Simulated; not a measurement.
## SnPbSe2 (model structure) sheet: optical absorption

Aim: how much light one layer of SnPbSe2 (model structure) absorbs, and at which energies. The cell was made here by substitution or stacking, whether or not such a phase is known.

Main program and level: unnamed code; DFT, PBE, plane-wave PAW, default files, scalar-relativistic, independent-particle optical response without local fields.

### 1. Starting point

The cell holds 4 atoms: 1 Pb, 1 Sn and 2 Se. Its edges and angles: a = 4.896 Å, b = 4.145 Å, c = 29.892 Å, α = 90.0°, β = 90.0°, γ = 90.0°. All Ge replaced by Pb in a single layer of SnGeSe2. Vacuum lies along c. The height across the vacuum is the one that the program set for its solve, not the one typed.

### 2. Relaxation

The structure was built or cut out here, so it is relaxed before any spectrum is computed.

This step: DFT, PBE, plane-wave PAW, default files, scalar-relativistic, relaxation.

Contents of input.yaml:

```yaml
crystal:
  lattice:
    - [4.89636634, 0.0, 0.0]
    - [0.0, 4.14531651, 0.0]
    - [0.0, 0.0, 18.90971978]
  atoms:
    - { symbol: Pb, position: [0.48898564, 0.5, 0.58054502] }
    - { symbol: Sn, position: [0.0, 0.0, 0.41945498] }
    - { symbol: Se, position: [0.13241914, 0.0, 0.57037869] }
    - { symbol: Se, position: [0.6019789, 0.5, 0.44323649] }
  periodic: [true, true, false]
kpoints:
  mp_grid: { grid: [6, 7, 1] }
scf:
  occupations: { method: fermi_dirac, width: 0.05 }
hamiltonian:
  xc: pbe
  pseudopotentials: { kind: paw }
output:
  forces: true
  stress: true
relax:
  f_tol: 0.02
  max_steps: 50
  cell: {}
```

The run is started by

```bash
dft run input.yaml --threads 4 --pin off --max-ram 8192MiB --backend cpu --events-out ev --progress --plain --runs-dir out
```

Numbers of over 12 decimals in the logs are rounded to 6 here.

The program printed:

```text
Warning: crystal.periodic: the lattice vector that does not repeat stood 0.000° off the slab's normal, 18.910 Å along it as the deck builds it. The run solves the slab on a vector along the normal, 29.892 Å long, with every atom where it was (on the deck's vector they left 15.86 Å outside them, and the widest stretch free of ions among them is 2.40 Å). A fractional position that the run reports is one of the run's ce [...]
crystal.periodic: the lattice vector that does not repeat stood 0.000° off the slab's normal, 18.910 Å along it as the deck builds it. The run solves the slab on a vector along the normal, 29.892 Å long, with every atom where it was (on the deck's vector they left 15.86 Å outside them, and the widest stretch free of ions among them is 2.40 Å). A fractional position that the run reports is one of the run's cell, which [...]
Engine: dft, x86_64-unknown-linux-gnu
Pseudopotentials: kind: paw
Pseudopotential: Pb, paw, valence charge 14, recommended cutoff 420 eV (normal), Pb.paw
Pseudopotential: Sn, paw, valence charge 14, recommended cutoff 420 eV (normal), Sn.paw
Pseudopotential: Se, paw, valence charge 16, recommended cutoff 420 eV (normal), Se.paw
Functional definition: PBE
  parameter kappa = 0.804
  parameter beta = 0.066725
  exchange = pbe_x(kappa = kappa, mu = beta*pi^2/3)
  correlation = pbe_c(beta = beta)
Crystal: 4 atoms, lattice volume = 606.724 Å³
Basis set: ecut = 420 eV, 11835 PW (Γ), exchange–correlation on 72×60×400 points (8 copies of the dense FFT grid, shifted against one another)
Bands: 36, of which v1, the nominal top of the filled ones, is band 30 counted from 1 (29 counted from 0)
Symmetry: 2 space group operations
Space group: Pm (ITA 6), of the structure as read, at distance tolerance 8.5e-5 Å
k-points: 16 of 42 (time reversal used)
Non-local potential: Pb, projectors of the file, l = 0: 2, l = 1: 2, l = 2: 2, l = 3: 2
Non-local potential: Sn, projectors of the file, l = 0: 2, l = 1: 2, l = 2: 2, l = 3: 2
Non-local potential: Se, projectors of the file, l = 0: 2, l = 1: 2, l = 2: 3, l = 3: 1
PAW form: soft (Blöchl's): semilocal exchange-correlation on the pseudo side does not see the compensation charge
PAW one-centre angular grid: Pb, 590 points (default); XC on 64 Gauss nodes
PAW one-centre angular grid: Sn, 590 points (default); XC on 64 Gauss nodes
PAW one-centre angular grid: Se, 590 points (default); XC on 64 Gauss nodes
Initial density: superposition of atomic densities (neutral atoms: chi_scale 0, normalization atom), corrected by the library's trained network
Initial wavefunctions: pseudopotential atomic-orbital guess
Functional: x = pbe(κ = 0.804, μ = 0.219515), c = pbe(β = 0.066725)
SCF iter   1: F=—  HF=-28870.084134 eV  |F-HF|=—  |Δ(HF+E_count)|=         —  Δρ=9.05e-4  dr2=1.32e-2  ethr=1.77e-3  ⟨swp⟩=11.3  Hψ=3191  notcnv=0
preconditioner: auto → Resta (q_TF=auto, 1.855 Å⁻¹)  ε∞=1.5  [insulator: Δε(μ)=1.292 eV  Ē_g=12.026 eV  σ=0.050 eV  W_gap=1.00  n_scr=64 (ndim 8)  ℏωp=8.3 eV  f_vac=0.764  D(μ)=0.00/eV (n_scr^D=0)  ε∞_Penn≈1.5  vacuum switching on, ρ_ref=1.0e-2 e/Å³]
SCF iter   2: F=—  HF=-28870.083905 eV  |F-HF|=—  |Δ(HF+E_count)|=   2.30e-4  Δρ=5.91e-4  dr2=1.59e-2  ethr=2.20e-5  ⟨swp⟩=3.1  Hψ=1295  notcnv=0  defer=19
SCF iter   3: F=—  HF=-28870.082470 eV  |F-HF|=—  |Δ(HF+E_count)|=   1.44e-3  Δρ=3.16e-4  dr2=4.95e-3  ethr=2.20e-5  ⟨swp⟩=2.3  Hψ=728  notcnv=0  defer=19
SCF iter   4: F=—  HF=-28870.082085 eV  |F-HF|=—  |Δ(HF+E_count)|=   3.85e-4  Δρ=1.57e-4  dr2=1.53e-4  ethr=8.24e-6  ⟨swp⟩=2.9  Hψ=672  notcnv=0  defer=19
SCF iter   5: F=—  HF=-28870.082241 eV  |F-HF|=—  |Δ(HF+E_count)|=   1.56e-4  Δρ=6.91e-5  dr2=3.67e-5  ethr=2.56e-7  ⟨swp⟩=3.0  Hψ=957  notcnv=0  defer=19
SCF iter   6: F=—  HF=-28870.082249 eV  |F-HF|=—  |Δ(HF+E_count)|=   8.13e-6  Δρ=1.87e-5  dr2=2.10e-6  ethr=6.11e-8  ⟨swp⟩=2.1  Hψ=914  notcnv=0  defer=19
SCF iter   7: F=—  HF=-28870.082252 eV  |F-HF|=—  |Δ(HF+E_count)|=   2.65e-6  Δρ=4.52e-6  dr2=1.81e-7  ethr=3.51e-9  ⟨swp⟩=3.0  Hψ=1053  notcnv=0  defer=19
SCF iter   8: F=-28870.082252 eV  HF=-28870.082252 eV  |F-HF|=4.38e-8  |Δ(HF+E_count)|=   1.48e-7  Δρ=1.72e-6  dr2=1.71e-8  ethr=1.67e-10  ⟨swp⟩=6.6  Hψ=2346  notcnv=0
SCF 1 converged in 8 iterations: F = -28870.082252 eV  dr2 = 1.71e-8
  greatest PAW one-centre occupation: 1.000 electrons in one spin orbital (limit 2), on the Se atom at site 2 (counted from 0), in its partial waves of l = 2
relax step   1: F+E_penalty+E_count = -28870.08225170 eV  Δ(F+E_penalty+E_count) = +0.000e0 eV  max|allowed force component| = 1.467e0 eV/Å  Δτ_max = 0.0000 Å  P = +0.912 N/m  Ω = 606.724 Å³  fix = [c, alpha, beta]  reactions: c +0.000 N/m; beta -0.000 N/m/rad  (8 SCF iters, dr2 threshold 1.00e-7 eV, accepted)
Crystal: 4 atoms, lattice volume = 607.011 Å³
Initial density: handed on by an earlier stage of this run
Initial wavefunctions: those handed on with the density
iter 1 solved again at ethr=2.06e-3 eV; its pass at ethr=3.10e-3 eV (dr2=1.24e0 eV) is discarded
SCF iter   1: F=—  HF=-28870.556358 eV  |F-HF|=—  |Δ(HF+E_count)|=         —  Δρ=4.28e-3  dr2=1.24e0  ethr=2.06e-3  ⟨swp⟩=1.6  Hψ=3319  notcnv=0
preconditioner: auto → Resta (q_TF=auto, 1.855 Å⁻¹)  ε∞=1.5  [insulator: Δε(μ)=1.384 eV  Ē_g=11.896 eV  σ=0.050 eV  W_gap=1.00  n_scr=64 (ndim 8)  ℏωp=8.3 eV  f_vac=0.764  D(μ)=0.00/eV (n_scr^D=0)  ε∞_Penn≈1.5  vacuum switching on, ρ_ref=1.0e-2 e/Å³]
SCF iter   2: F=—  HF=-28870.876557 eV  |F-HF|=—  |Δ(HF+E_count)|=   3.20e-1  Δρ=7.10e-3  dr2=5.49e0  ethr=2.06e-3  ⟨swp⟩=5.8  Hψ=1778  notcnv=0  defer=18  recentre
preconditioner: auto → LDOS  [metal: Δε(μ)=0.054 eV  Ē_g=7.932 eV  σ=0.050 eV  W_gap=0.26  n_scr=64 (ndim 8)  ℏωp=6.7 eV  f_vac=0.764  D(μ)=0.99/eV (n_scr^D=4)  β→1.0]
SCF iter   3: F=—  HF=-28870.412752 eV  |F-HF|=—  |Δ(HF+E_count)|=   4.64e-1  Δρ=2.12e-3  dr2=2.49e-1  ethr=2.06e-3  ⟨swp⟩=4.4  Hψ=1055  notcnv=0  defer=11
SCF iter   4: F=—  HF=-28870.378957 eV  |F-HF|=—  |Δ(HF+E_count)|=   3.38e-2  Δρ=4.80e-4  dr2=2.76e-3  ethr=4.15e-4  ⟨swp⟩=4.1  Hψ=941  notcnv=0  defer=14
SCF iter   5: F=—  HF=-28870.378461 eV  |F-HF|=—  |Δ(HF+E_count)|=   4.96e-4  Δρ=2.48e-4  dr2=1.41e-3  ethr=4.60e-6  ⟨swp⟩=3.4  Hψ=1235  notcnv=0  defer=16
SCF iter   6: F=—  HF=-28870.378217 eV  |F-HF|=—  |Δ(HF+E_count)|=   2.44e-4  Δρ=7.96e-5  dr2=8.70e-5  ethr=2.34e-6  ⟨swp⟩=3.4  Hψ=936  notcnv=0  defer=16
SCF iter   7: F=—  HF=-28870.378219 eV  |F-HF|=—  |Δ(HF+E_count)|=   1.94e-6  Δρ=2.52e-5  dr2=2.90e-6  ethr=1.45e-7  ⟨swp⟩=3.3  Hψ=986  notcnv=0  defer=17
[...]
[... from here on, the SCF cycles and remarks between the steps are left out ...]
relax step   4: F+E_penalty+E_count = -28870.48150629 eV  Δ(F+E_penalty+E_count) = -2.097e-2 eV  max|allowed force component| = 1.040e-1 eV/Å  Δτ_max = 0.0504 Å  P = -0.095 N/m  Ω = 601.257 Å³  energy of the carried Pulay correction = +1.251e-4 eV  fix = [c, alpha, beta]  reactions: c -0.000 N/m; beta +0.000 N/m/rad  (7 SCF iters, dr2 threshold 4.00e-7 eV, accepted)
relax step   5: F+E_penalty+E_count = -28870.50285037 eV  Δ(F+E_penalty+E_count) = -2.134e-2 eV  max|allowed force component| = 1.724e-1 eV/Å  Δτ_max = 0.0536 Å  P = +0.089 N/m  Ω = 591.771 Å³  energy of the carried Pulay correction = +3.458e-4 eV  fix = [c, alpha, beta]  reactions: c -0.000 N/m; beta +0.000 N/m/rad  (7 SCF iters, dr2 threshold 4.00e-7 eV, accepted)
relax step   6: F+E_penalty+E_count = -28870.52495418 eV  Δ(F+E_penalty+E_count) = -2.210e-2 eV  max|allowed force component| = 1.926e-1 eV/Å  Δτ_max = 0.0947 Å  P = +0.526 N/m  Ω = 572.862 Å³  energy of the carried Pulay correction = +8.006e-4 eV  fix = [c, alpha, beta]  reactions: c +0.000 N/m; beta -0.000 N/m/rad  (8 SCF iters, dr2 threshold 4.00e-7 eV, accepted)
relax step   7: F+E_penalty+E_count = -28870.52414567 eV  Δ(F+E_penalty+E_count) = +8.085e-4 eV  max|allowed force component| = 1.835e-1 eV/Å  Δτ_max = 0.1666 Å  P = -0.014 N/m  Ω = 577.620 Å³  energy of the carried Pulay correction = +6.843e-4 eV  fix = [c, alpha, beta]  (8 SCF iters, dr2 threshold 4.00e-7 eV, rejected (line search))
relax step   8: F+E_penalty+E_count = -28870.54047356 eV  Δ(F+E_penalty+E_count) = -1.552e-2 eV  max|allowed force component| = 2.441e-2 eV/Å  Δτ_max = 0.0694 Å  P = -0.119 N/m  Ω = 577.445 Å³  energy of the carried Pulay correction = +6.885e-4 eV  fix = [c, alpha, beta]  reactions: c -0.000 N/m; beta +0.000 N/m/rad  (12 SCF iters, accepted)
relax step   9: F+E_penalty+E_count = -28870.54072663 eV  Δ(F+E_penalty+E_count) = -2.531e-4 eV  max|allowed force component| = 1.548e-2 eV/Å  Δτ_max = 0.0257 Å  P = +0.041 N/m  Ω = 573.725 Å³  energy of the carried Pulay correction = +7.794e-4 eV  fix = [c, alpha, beta]  reactions: c -0.000 N/m; beta +0.000 N/m/rad  (8 SCF iters, dr2 threshold 3.72e-8 eV, accepted)
relax step  10: F+E_penalty+E_count = -28870.54096378 eV  Δ(F+E_penalty+E_count) = -2.371e-4 eV  max|allowed force component| = 3.289e-3 eV/Å  Δτ_max = 0.0109 Å  P = +0.015 N/m  Ω = 574.892 Å³  energy of the carried Pulay correction = +7.508e-4 eV  fix = [c, alpha, beta]  reactions: c +0.000 N/m; beta -0.000 N/m/rad  (7 SCF iters, dr2 threshold 1.03e-8 eV, accepted)
Basis set: ecut = 420 eV, 11307 PW (Γ), exchange–correlation on 60×60×400 points (8 copies of the dense FFT grid, shifted against one another)
Initial wavefunctions: pseudopotential atomic-orbital guess (no wavefunctions were taken with the density)
iter 1 solved again at ethr=3.68e-7 eV; its pass at ethr=3.10e-3 eV (dr2=2.21e-4 eV) is discarded
SCF iter   1: F=—  HF=-28870.531681 eV  |F-HF|=—  |Δ(HF+E_count)|=         —  Δρ=1.95e-4  dr2=5.87e-6  ethr=3.68e-7  ⟨swp⟩=5.4  Hψ=5291  notcnv=0
preconditioner: auto → Resta (q_TF=auto, 1.872 Å⁻¹)  ε∞=1.5  [insulator: Δε(μ)=1.143 eV  Ē_g=12.186 eV  σ=0.050 eV  W_gap=1.00  n_scr=60 (ndim 8)  ℏωp=8.5 eV  f_vac=0.766  D(μ)=0.00/eV (n_scr^D=0)  ε∞_Penn≈1.5  vacuum switching on, ρ_ref=1.1e-2 e/Å³]
SCF iter   2: F=—  HF=-28870.537642 eV  |F-HF|=—  |Δ(HF+E_count)|=   5.96e-3  Δρ=9.76e-5  dr2=1.63e-6  ethr=9.79e-9  ⟨swp⟩=4.1  Hψ=1177  notcnv=0
SCF iter   3: F=—  HF=-28870.540435 eV  |F-HF|=—  |Δ(HF+E_count)|=   2.79e-3  Δρ=1.70e-5  dr2=4.16e-6  ethr=2.72e-9  ⟨swp⟩=3.1  Hψ=992  notcnv=0  defer=1  recentre
SCF iter   4: F=—  HF=-28870.540525 eV  |F-HF|=—  |Δ(HF+E_count)|=   8.99e-5  Δρ=9.40e-6  dr2=1.43e-6  ethr=2.72e-9  ⟨swp⟩=2.6  Hψ=857  notcnv=0  defer=1
SCF iter   5: F=—  HF=-28870.540572 eV  |F-HF|=—  |Δ(HF+E_count)|=   4.71e-5  Δρ=2.79e-6  dr2=1.64e-8  ethr=2.39e-9  ⟨swp⟩=2.2  Hψ=660  notcnv=0  defer=1
SCF iter   6: F=—  HF=-28870.540581 eV  |F-HF|=—  |Δ(HF+E_count)|=   9.26e-6  Δρ=6.45e-7  dr2=1.47e-9  ethr=2.74e-11  ⟨swp⟩=3.2  Hψ=1107  notcnv=0  defer=1
SCF iter   7: F=—  HF=-28870.540582 eV  |F-HF|=—  |Δ(HF+E_count)|=   7.08e-7  Δρ=1.73e-7  dr2=2.18e-10  ethr=2.45e-12  ⟨swp⟩=3.1  Hψ=1079  notcnv=0  defer=1
SCF iter   8: F=-28870.540582 eV  HF=-28870.540582 eV  |F-HF|=1.23e-8  |Δ(HF+E_count)|=   4.26e-9  Δρ=4.94e-8  dr2=1.31e-11  ethr=1.00e-12  ⟨swp⟩=7.9  Hψ=3644  notcnv=0
SCF 11 converged in 8 iterations: F = -28870.540582 eV  dr2 = 1.31e-11
relax step  11: F+E_penalty+E_count = -28870.54058221 eV  Δ(F+E_penalty+E_count) = +3.816e-4 eV  max|allowed force component| = 3.314e-3 eV/Å  Δτ_max = 0.0000 Å  P = +0.012 N/m  Ω = 574.892 Å³  fix = [c, alpha, beta]  reactions: c +0.000 N/m; beta -0.000 N/m/rad  stress off target by 1.90e-2 N/m on what of the cell is left free  SCF on the basis re-selected at this cell (its energy is not comparable with the rows above)  (8 SCF iters)
basis re-selected at this cell: Δ(F+E_penalty+E_count) = +3.816e-4 eV, ΔP = -0.003 N/m vs the last step (what re-selecting the basis moved, of the pressure what is left beyond the Pulay correction that the steps carried, after the strain that the cell walked since its last selection, with what the two solves' SCF thresholds leave and, on support functions, any second-order correction that the steps lacked; it is no measure of the basis error at this ecutwfc). The dense FFT grid was sized anew with the basis: this SCF ran on 30×30×200 points, the steps before it on 36×30×200, so part of this shift can come from that change (see relax.cell in the input reference). [rest of the remark cut]
SCF converged after 8 iterations
Free energy (F): -28870.540582 eV
Harris-Foulkes:  -28870.540582 eV  (|F-HF|=1.23e-8)
Internal energy: -28870.540581 eV  (E = F + TS)
E sigma→0 (E₀):  -28870.540581 eV
Entropy (-TS):   -0.000001 eV (-0.000 meV/atom)
Fermi energy:    -3.858283 eV
--- Per-component energies (eV) ---
  E_band       = -1681.884908
  E_kinetic    = 708.166883
  E_local      = -105103.169683  (includes V_loc(G=0)·N_el)
  E_nonlocal   = -874.520388
  E_hartree    = 52127.973471
  E_xc         = -811.823168
  E_vxc        = -424.201018  (∫ρ·V_xc dr)
  E_paw        = -18359.652880  (= ΣΔE_a)
  E_vpaw       = -244.106552  (= ΣTr[D̂ρ^β])
  E_aug_tail   = -0.001152  (compensation charges beyond the density's cutoff)
  E_ewald      = 43442.486336
  E_smearing   = -0.000001  (= −TS)
  E_closure    = -0.000000  (closes the sum)
  Σ components = -28870.540582   (vs F -28870.540582, Δ=0.00e0)
--- Forces (eV/Å), atoms counted from 1 ---
  atom   1  Pb    -0.00148023     0.00000000     0.00199589
  atom   2  Sn     0.00270421     0.00000000     0.00086595
  atom   3  Se    -0.00009095    -0.00000000     0.00045236
  atom   4  Se    -0.00113288    -0.00000000    -0.00331438
  max |Σ_I F_I| component: 1.74e-7 eV/Å
--- 2D stress c σ (N/m, compression-positive) ---
        0.004163      -0.000000       0.000000
       -0.000000       0.019011      -0.000000
        0.000000      -0.000000       0.000000
  P = ½ c Tr σ = 0.0116 N/m
--- Relaxed structure (10 steps of the walk, 9 accepted, 1 SCFs on fresh bases) ---
  F+E_penalty+E_count = -28870.54058221 eV   max|allowed force component| = 3.314e-3 eV/Å   (the final SCF, on the basis selected at the relaxed cell)
  cell:  # Å, volume = 574.8918 Å³
    - [4.421965, 0, 0]
    - [0, 4.349216, 0]
    - [0, 0, 29.892335]
  atoms:
    - { symbol: Pb, position: [0.546250, 0.500000, 0.365267] }
    - { symbol: Sn, position: [0.024325, 0, 0.272685] }
    - { symbol: Se, position: [0.069716, 0, 0.364203] }
    - { symbol: Se, position: [0.583092, 0.500000, 0.271647] }
```

It took 45 s on 4 threads of Intel Xeon 6975P-C (Granite Rapids), shared host; peak memory 1.1 GiB; 2.8 min of CPU time.

With the open boundary the program solves in a cell lengthened to 29.9 Å along the normal; volumes below are of that cell.

Step by step:

| step | energy less that of the first step (eV) | largest force component (eV/Å) | volume (Å³) |
| --- | --- | --- | --- |
| 1 | 0.0000 | 1.4674 | 606.72 |
| 2 | -0.2960 | 0.6975 | 607.01 |
| 3 | -0.3783 | 0.1717 | 606.15 |
| 4 | -0.3993 | 0.1040 | 601.26 |
| 5 | -0.4206 | 0.1724 | 591.77 |
| 6 | -0.4427 | 0.1926 | 572.86 |
| 7 | -0.4419 | 0.1835 | 577.62 |
| 8 | -0.4582 | 0.0244 | 577.45 |
| 9 | -0.4585 | 0.0155 | 573.73 |
| 10 | -0.4587 | 0.0033 | 574.89 |
| 11* | -0.4583 | 0.0033 | 574.89 |

Relaxation steps marked * repeat the geometry before them on a plane-wave basis chosen anew for their cell, so energy and pressure can jump there. Relaxation step 7 was tried and not accepted.

Forces are held to the 2 operations that the run works with; a distortion that breaks them can't arise in this run.

| cell as run | before | after | change |
| --- | --- | --- | --- |
| a (Å) | 4.896 | 4.422 | -9.7 % |
| b (Å) | 4.145 | 4.349 | +4.9 % |

The atoms that moved most (Å, along periodic axes as changes of fractional coordinates times the final cell, across vacuum about the mean position):

| atom | dx | dy | dz | length |
| --- | --- | --- | --- | --- |
| Se3 | -0.277 | 0.000 | 0.101 | 0.295 |
| Se4 | -0.084 | 0.000 | -0.261 | 0.274 |
| Pb1 | 0.253 | 0.000 | -0.059 | 0.260 |
| Sn2 | 0.108 | 0.000 | 0.219 | 0.244 |

Final coordinates:

```xyz
4
Lattice="4.4220 0.0000 0.0000 0.0000 4.3492 0.0000 0.0000 0.0000 29.8923" Properties=species:S:1:pos:R:3
Pb    2.4155    2.1746   10.9187
Sn    0.1076    0.0000    8.1512
Se    0.3083    0.0000   10.8869
Se    2.5784    2.1746    8.1202
```

The relaxation ends with a largest force component of 0.0033 eV/Å.

[end of part 1 of 2]

[Logs are printed without paths, hosts, clocks, repeated set-up lines and the standing remarks that a program may print on its own settings, such as how far it seeks lower states.]

[Hosts, paths, dates, database ids (printed as entryN), source tags and the programs' standing remarks are cut or masked in the printed files.]
